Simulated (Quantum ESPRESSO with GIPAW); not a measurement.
# 7Li and 17O NMR of Li2O, calculated

Wanted: NMR shieldings for each site of Li2O.

**The experiment to be reproduced.** 6Li isotropic shift 2.8 ppm, in “The Effect of Disorder on Endogenous MAS-DNP: Study of Silicate Glasses and Crystals” (Thomas et al., J. Phys. Chem. C (2023); PMC10009812), quoting earlier work. Shifts are on the scales named with the reference lines below.

Main program and level: Quantum ESPRESSO with GIPAW 8.0dev (patched build); DFT, PBE, plane-wave PAW (pslibrary 1.0.0 recipes), scalar-relativistic, GIPAW; a patched development version of the program.

### 1. Set-up

The structure is cubic, space group Fm-3m (No. 225). The conventional cell has a = 4.610 Å, b = 4.610 Å, c = 4.610 Å, α = 90.00°, β = 90.00°, γ = 90.00°. Nearest to O lie 8 Li at 2.00 Å. Nearest to Li lie 4 O at 2.00 Å. Farther neighbours and most contacts between anions are not listed.

The cell is an entry of the Crystallography Open Database.

A relaxation of the atoms beforehand (Quantum ESPRESSO with GIPAW) moved none by more than 0.003 Å.

### 2. The SCF step

First the ground state. The response equations take the occupied wavefunctions as exact, so conv_thr is set much tighter than for an energy. No empty states are asked for: the response is solved without them. The mesh has a spacing of 0.40 Å⁻¹ at most. The PAW files were made with ld1.x from the pslibrary 1.0.0 recipes, with GIPAW reconstruction switched on.

Contents of scf.in:

```
&control
  calculation = 'scf'
  prefix = 'x'
  outdir = './tmp/'
  pseudo_dir = './'
/
&system
  ibrav = 0
  nat = 3
  ntyp = 2
  ecutwfc = 55
  ecutrho = 330
  nbnd = 6
/
&electrons
  conv_thr = 1.0d-10
  mixing_beta = 0.7
  electron_maxstep = 100
/
ATOMIC_SPECIES
  O 15.999 O.pbe-n-kjpaw_psl.1.0.0-gipaw.UPF
  Li 6.940 Li.pbe-sl-kjpaw_psl.1.0.0-gipaw.UPF
CELL_PARAMETERS angstrom
  0.00000000 2.30500000 2.30500000
  2.30500000 0.00000000 2.30500000
  2.30500000 2.30500000 0.00000000
ATOMIC_POSITIONS crystal
  O 0.00000000 0.00000000 0.00000000
  Li 0.75000000 0.75000000 0.75000000
  Li 0.25000000 0.25000000 0.25000000
K_POINTS automatic
  6 6 6 0 0 0
```

Command:

```sh
mpirun -np 4 pw.x -nk 4 -in scf.in > scf.out
```

The program printed:

```text
using ibrav=0 with symmetry is DISCOURAGED, use correct ibrav instead

     bravais-lattice index     =            0
     lattice parameter (alat)  =       6.1601  a.u.
     unit-cell volume          =     165.2873 (a.u.)^3
     number of atoms/cell      =            3
     number of atomic types    =            2
     number of electrons       =        12.00
     number of Kohn-Sham states=            6
     kinetic-energy cutoff     =      55.0000  Ry
     charge density cutoff     =     330.0000  Ry
     scf convergence threshold =      1.0E-10
     mixing beta               =       0.7000
     number of iterations used =            8  plain     mixing
     Exchange-correlation= SLA-PW-PBX-PBC
                           (   1   4   3   4   0   0   0)
[...]
O                 6.00    15.99900     O ( 1.00)
     Li                3.00     6.94000     Li( 1.00)

     48 Sym. Ops., with inversion, found
[...]
number of k points=    16
[...]
Dense  grid:    16625 G-vectors     FFT dimensions: (  36,  36,  36)

     Smooth grid:     9185 G-vectors     FFT dimensions: (  30,  30,  30)

     Check: negative core charge=   -0.000004

     Initial potential from superposition of free atoms

     starting charge      11.9908, renormalised to      12.0000
     Starting wfcs are   14 randomized atomic wfcs

     Self-consistent Calculation

     iteration #  1     ecut=    55.00 Ry     beta= 0.70
     Davidson diagonalization with overlap
     ethr =  1.00E-02,  avg # of iterations =  1.0

     total energy              =     -71.71374357 Ry
     estimated scf accuracy    <       0.52783099 Ry

     iteration #  2     ecut=    55.00 Ry     beta= 0.70
     Davidson diagonalization with overlap
     ethr =  4.40E-03,  avg # of iterations =  5.3

     total energy              =     -71.90644634 Ry
     estimated scf accuracy    <       0.60500687 Ry

     iteration #  3     ecut=    55.00 Ry     beta= 0.70
     Davidson diagonalization with overlap
     ethr =  4.40E-03,  avg # of iterations =  2.0

     total energy              =     -71.87908642 Ry
     estimated scf accuracy    <       0.11265236 Ry

[...]
c_bands:  1 eigenvalues not converged
[...]
total energy              =     -72.01658878 Ry
[...]
iteration # 52     ecut=    55.00 Ry     beta= 0.70
     Davidson diagonalization with overlap
     ethr =  2.95E-12,  avg # of iterations =  1.0

     total energy              =     -72.01658878 Ry
     estimated scf accuracy    <          2.2E-09 Ry

     iteration # 53     ecut=    55.00 Ry     beta= 0.70
     Davidson diagonalization with overlap
     ethr =  2.95E-12,  avg # of iterations =  6.1

     End of self-consistent calculation
     [one-electron energies left out]

!    total energy              =     -72.01658878 Ry
     total all-electron energy =      -180.863495 Ry
     estimated scf accuracy    <          1.1E-11 Ry

     The total energy is the sum of the following terms:
     one-electron contribution =     -26.43217069 Ry
     hartree contribution      =      16.09878118 Ry
     xc contribution           =     -14.97799490 Ry
     ewald contribution        =     -37.29920307 Ry
     one-center paw contrib.   =      -9.40600130 Ry

     convergence has been achieved in  53 iterations
[...]
JOB DONE.
```

The job ended after 6.6 s (4 MPI ranks of Arm Neoverse V2, shared host; peak memory 0.24 GiB; 26 s of CPU time).

It converged in 53 cycles to an estimated accuracy of 1e-11 Ry, on 16 irreducible k-points.

### 3. Magnetic response

The job finds the current that a weak uniform field induces (applied as a long wave, q_gipaw) and the field that this current makes at each nucleus. On atoms with p or d valence electrons much of the paramagnetic part arises close to the nucleus, where the PAW partial waves rebuild the true states. pawproj makes the reconstruction use the PAW data sets' own projectors.

Contents of nmr.in:

```
&inputgipaw
  job = 'nmr'
  prefix = 'x'
  tmp_dir = './tmp/'
  restart_mode = 'from_scratch'
  verbosity = 'low'
  q_gipaw = 0.01
  spline_ps = .true.
  conv_threshold = 1.0d-11
  use_nmr_macroscopic_shape = .false.
  pawproj(1) = .true.
  pawproj(2) = .true.
/
```

Command:

```sh
mpirun -np 4 gipaw.x -in nmr.in > nmr.out
```

The program printed:

```text
[banner, memory and clock lines left out]
[a note of our patched build left out]

     Parallelizing q-star over 1 images

     IMPORTANT: XC functional enforced from input :
     Exchange-correlation= PBE
                           (   1   4   3   4   0   0   0)
     Any further DFT definition will be discarded
     Please, verify this is what you really want

     Check: negative core charge=   -0.000004
[...]
alpha_pv=     85.8882 eV

     spline_ps is .false., expect some extrapolation errors

     q-space interpolation up to    66.00 Rydberg

     GIPAW job: nmr
     NMR macroscopic correction: no
[...]
Computing the magnetic susceptibility     isolve=0    ethr=  0.1000E-10
     Starting from scratch
     k-point #    1 of    16      pool #  1    cpu time:       0.3
[...]
End of magnetic susceptibility calculation

     f-sum rule (1st term):
            -9.3355          0.0000         -0.0000
             0.0000         -9.3355         -0.0000
             0.0000         -0.0000         -9.3355

     f-sum rule (2nd term):
            -0.0896         -0.0000         -0.0000
            -0.0000         -0.0896          0.0000
            -0.0000          0.0000         -0.0896

     f-sum rule (should be    -9.4241):
            -9.4251          0.0000         -0.0000
             0.0000         -9.4251          0.0000
             0.0000         -0.0000         -9.4251

[... susceptibilities left out ...]
     Contributions to the NMR chemical shifts: -------------------------------

     Macroscopic shape contribution in ppm:                    0.00
             0.0000          0.0000          0.0000
             0.0000          0.0000          0.0000
             0.0000          0.0000          0.0000

     Core contribution in ppm:

     Atom  1  O   pos: (  0.000000  0.000000  0.000000)  core sigma:         271.07
     Atom  2  Li  pos: (  1.060660  1.060660  1.060660)  core sigma:           0.00
     Atom  3  Li  pos: (  0.353553  0.353553  0.353553)  core sigma:           0.00

     Bare contribution in ppm:

     Atom  1  O   pos: (  0.000000  0.000000  0.000000)  bare sigma:          56.28
[...]
Atom  2  Li  pos: (  1.060660  1.060660  1.060660)  bare sigma:          11.73
[...]
Atom  3  Li  pos: (  0.353553  0.353553  0.353553)  bare sigma:          11.73
[...]
Diamagnetic contribution in ppm:

     Atom  1  O   pos: (  0.000000  0.000000  0.000000)  dia sigma:          17.46
[...]
Atom  2  Li  pos: (  1.060660  1.060660  1.060660)  dia sigma:          69.09
[...]
Atom  3  Li  pos: (  0.353553  0.353553  0.353553)  dia sigma:          69.09
[...]
Paramagnetic contribution in ppm:

     Atom  1  O   pos: (  0.000000  0.000000  0.000000)  para sigma:          72.92
[...]
Atom  2  Li  pos: (  1.060660  1.060660  1.060660)  para sigma:          -2.88
[...]
Atom  3  Li  pos: (  0.353553  0.353553  0.353553)  para sigma:          -2.88
[...]
Paramagnetic US occ-occ contribution in ppm:

     Atom  1  O   pos: (  0.000000  0.000000  0.000000)  para_oo sigma:          -0.46
[...]
Atom  2  Li  pos: (  1.060660  1.060660  1.060660)  para_oo sigma:          -0.01
[...]
Atom  3  Li  pos: (  0.353553  0.353553  0.353553)  para_oo sigma:          -0.01
[...]
Paramagnetic US L_R Q_R contribution in ppm:

     Atom  1  O   pos: (  0.000000  0.000000  0.000000)  para_lq sigma:        -212.91
[...]
Atom  2  Li  pos: (  1.060660  1.060660  1.060660)  para_lq sigma:          -0.35
[...]
Atom  3  Li  pos: (  0.353553  0.353553  0.353553)  para_lq sigma:          -0.35
[...]
Total NMR chemical shifts in ppm: ---------------------------------------
     (adopting the Simpson convention for anisotropy and asymmetry)-----------

     Atom  1  O   pos: (  0.000000  0.000000  0.000000)  Total sigma:         204.36
           204.3567          0.0000          0.0000
             0.0000        204.3567          0.0000
             0.0000          0.0000        204.3567

     O       1    anisotropy:      0.00    eta:    0.0000
[...]
Atom  2  Li  pos: (  1.060660  1.060660  1.060660)  Total sigma:          77.58
            77.5793          0.0000          0.0000
             0.0000         77.5793         -0.0000
             0.0000         -0.0000         77.5793

     Li      2    anisotropy:      0.00    eta:    0.0000
[...]
Atom  3  Li  pos: (  0.353553  0.353553  0.353553)  Total sigma:          77.58
[... its tensor is left out ...]
```

Run time: 16 s. Hardware: 4 MPI ranks; peak memory 0.2 GiB.

The f-sum rule is met to 0.0010 of 9.4 (0.01 %). Converged shieldings require that this miss be small, but a small miss does not prove them.

From the symmetric part of each tensor, with principal values σ11 ≤ σ22 ≤ σ33: σ_iso is their mean, the span is σ33 − σ11 and the skew 3(σ_iso − σ22)/span. (gipaw.x prints an anisotropy in another convention.)

```csv
site,atom no.,atoms in cell,σ_iso (ppm),span (ppm),skew
O,1,1,204.4,0.0,-
Li,2,2,77.58,0.00,-
```

The macroscopic shape term is switched off. For a spherical sample the valence susceptibility of this run would add about 7 ppm to every site, a rough estimate, since the susceptibility converges slowly and lacks part of the PAW terms. Differences within the crystal don't depend on it, but shieldings of different compounds can't be compared to better than a few ppm without it.

O and Li sit on cubic site symmetry, where the tensor must be isotropic.

### 4. NMR parameters by site

A shielding is counted from the bare nucleus and a shift from a reference compound, with the opposite sign. Here the reference is a mean over several measured solids, with the slope held at one.

Shifts follow from reference lines fitted to measured solids with this functional and these files. 7Li: δ = (88.36 − σ), zero at aqueous Li+, fitted to 4 measured values, from Li2S, LiBr, LiCl and LiF, with a scatter of 1.00 ppm r.m.s. (this compound left out), with σ taken with the shape term of a sphere (6.5 ppm here). Kinds of site that fitted badly were split off after the misses were seen, so the scatter is that of the points kept.

Covalently bonded atoms count as neighbours within 1.18 times the sum of their radii. Otherwise a cation's neighbours lie within 1.2 times its shortest bond (1.3 for large cations, each anion's radius taken off where they differ), and an anion's are the cations that count it.

```csv
site,atom no.,atoms in cell,surroundings,bonds (Å),δ_iso (ppm)
O,1,1,bound to Li8,1.996,-
Li,2,2,LiO4,1.996,4.28
```

### 5. Other settings and structures

Each row names what was changed: another mesh tests the sampling of the zone; another cutoff tests the basis; another functional shows how far the paramagnetic term hangs on the exchange-correlation form.

Changes of σ_iso (ppm) against the run above (PBE, cutoffs 55 and 330 Ry, mesh 6×6×6, 90 s). Times are CPU times of pw.x and gipaw.x together, on 4 MPI ranks of Arm Neoverse V2, shared host; on a shared host they are rough. A run is marked as doubtful where the f-sum miss passes 0.015 electrons, or that much for each three atoms in larger cells (with Tl, Pb, Hg, Bi or Sn a third of that, or a mesh spacing over 0.26 Å⁻¹), or where the susceptibility is unphysically large.

```csv
run,CPU time,f-sum miss,O,Li
mesh 8×8×8,2.5 min,3.0e-4,+0.2,+0.00
cutoffs 40 and 330 Ry (coarse on purpose),54 s,0.0033,-1.2,+0.04
mesh 4×4×4 (marked),49 s,0.023,-4.4,-0.04
Wu-Cohen,83 s,0.0011,-8.0,-0.24
```

The largest move is -8.0 ppm, on O, from Wu-Cohen.

### 6. A run with a fault

For contrast, the same job on a spoilt input.

nmr.in: that of step 3 with these lines changed.

```diff
@@ -6,3 +6,3 @@
   verbosity = 'low'
-  q_gipaw = 0.01
+  q_gipaw = 0.2
   spline_ps = .true.
```

The program printed:

```text
[banner, memory and clock lines left out]
[a note of our patched build left out]

     Parallelizing q-star over 1 images

     IMPORTANT: XC functional enforced from input :
     Exchange-correlation= PBE
                           (   1   4   3   4   0   0   0)
     Any further DFT definition will be discarded
     Please, verify this is what you really want

     Check: negative core charge=   -0.000004
[...]
alpha_pv=     85.8882 eV

     spline_ps is .false., expect some extrapolation errors

     q-space interpolation up to    66.00 Rydberg

     GIPAW job: nmr
     NMR macroscopic correction: no
[...]
Computing the magnetic susceptibility     isolve=0    ethr=  0.1000E-10
     Starting from scratch
     k-point #    1 of    16      pool #  1    cpu time:       0.3
     ATTENTION: ik=   1  ibnd=  4  eigenvalues differ too much!
         2.7896      2.3171
     ATTENTION: ik=   1  ibnd=  5  eigenvalues differ too much!
         2.7896      2.5113
     ATTENTION: ik=   1  ibnd=  6  eigenvalues differ too much!
         2.7896      2.5113
[...]
Atom  2  Li  pos: (  1.060660  1.060660  1.060660)  para_oo sigma:          -0.01
[...]
Atom  3  Li  pos: (  0.353553  0.353553  0.353553)  para_oo sigma:          -0.01
[...]
Paramagnetic US L_R Q_R contribution in ppm:

     Atom  1  O   pos: (  0.000000  0.000000  0.000000)  para_lq sigma:        -212.91
[...]
Atom  2  Li  pos: (  1.060660  1.060660  1.060660)  para_lq sigma:          -0.35
[...]
Atom  3  Li  pos: (  0.353553  0.353553  0.353553)  para_lq sigma:          -0.35
[...]
Total NMR chemical shifts in ppm: ---------------------------------------
     (adopting the Simpson convention for anisotropy and asymmetry)-----------

     Atom  1  O   pos: (  0.000000  0.000000  0.000000)  Total sigma:         201.53
[...]
O       1    anisotropy:      0.00    eta:    0.0000
[...]
Atom  2  Li  pos: (  1.060660  1.060660  1.060660)  Total sigma:          78.21
[...]
Li      2    anisotropy:     -0.00    eta:    0.0000
[...]
Atom  3  Li  pos: (  0.353553  0.353553  0.353553)  Total sigma:          78.21
[...]
```

It took 18 s on 4 MPI ranks; peak memory 0.2 GiB.

The run ends without an error, but the fault (a field wave vector far too long) moves σ_iso of O by -2.8 ppm (both without the shape term); the f-sum rule is missed by 0.0052 electrons. Its numbers are not to be used. The field is then no longer uniform over the cell, and the limit q → 0 is not reached.

### 7. Comparison with the measured values

```csv
quantity,site,measured,calculated,difference
6Li isotropic shift (ppm),Li,2.8,4.28,+1.48
```

### 8. Outcome

```yaml
7li_shift: 4.28 ppm
17o_shielding_without_shape_term: 204.4 ppm
```

**Reading.** 7Li has one site (LiO4), with isotropic shift 4.28 ppm. Verdict on the shifts: 7Li good, missed by 1.5 ppm at most, 1.5 times the scatter of its line. Going to mesh 8×8×8 changes no isotropic shielding by more than 0.23 ppm, so the main run is converged in that respect. A higher cutoff was not carried through on these files. The cheaper run with cutoffs 40 and 330 Ry takes about 60 % of the time and is off by 0.037 ppm on Li, and by 1.3 ppm at most. The largest change with the functional is 8.0 ppm in absolute shielding; part of that drops out once each functional has its own reference line. This build of gipaw.x prints that it is not audited and that its numbers are no references by themselves. It also reports spline_ps as false although the input sets it; why was not traced. pw.x warned of eigenvalues not converged in some cycles of 4 ground-state runs, which then met the threshold.

[Banner, clock, file and message-heading lines were taken out of the pw.x and gipaw.x logs.]

[Logs are printed without paths, hosts, clocks, repeated set-up lines and the standing remarks that a program may print on its own settings, such as how far it seeks lower states.]

[Hosts, paths, dates, database ids (printed as entryN), source tags and the programs' standing remarks are cut or masked in the printed files.]

[Where no reference line passes its bar on scatter, no shift is given, so a measured shift of this compound may stand uncompared.]
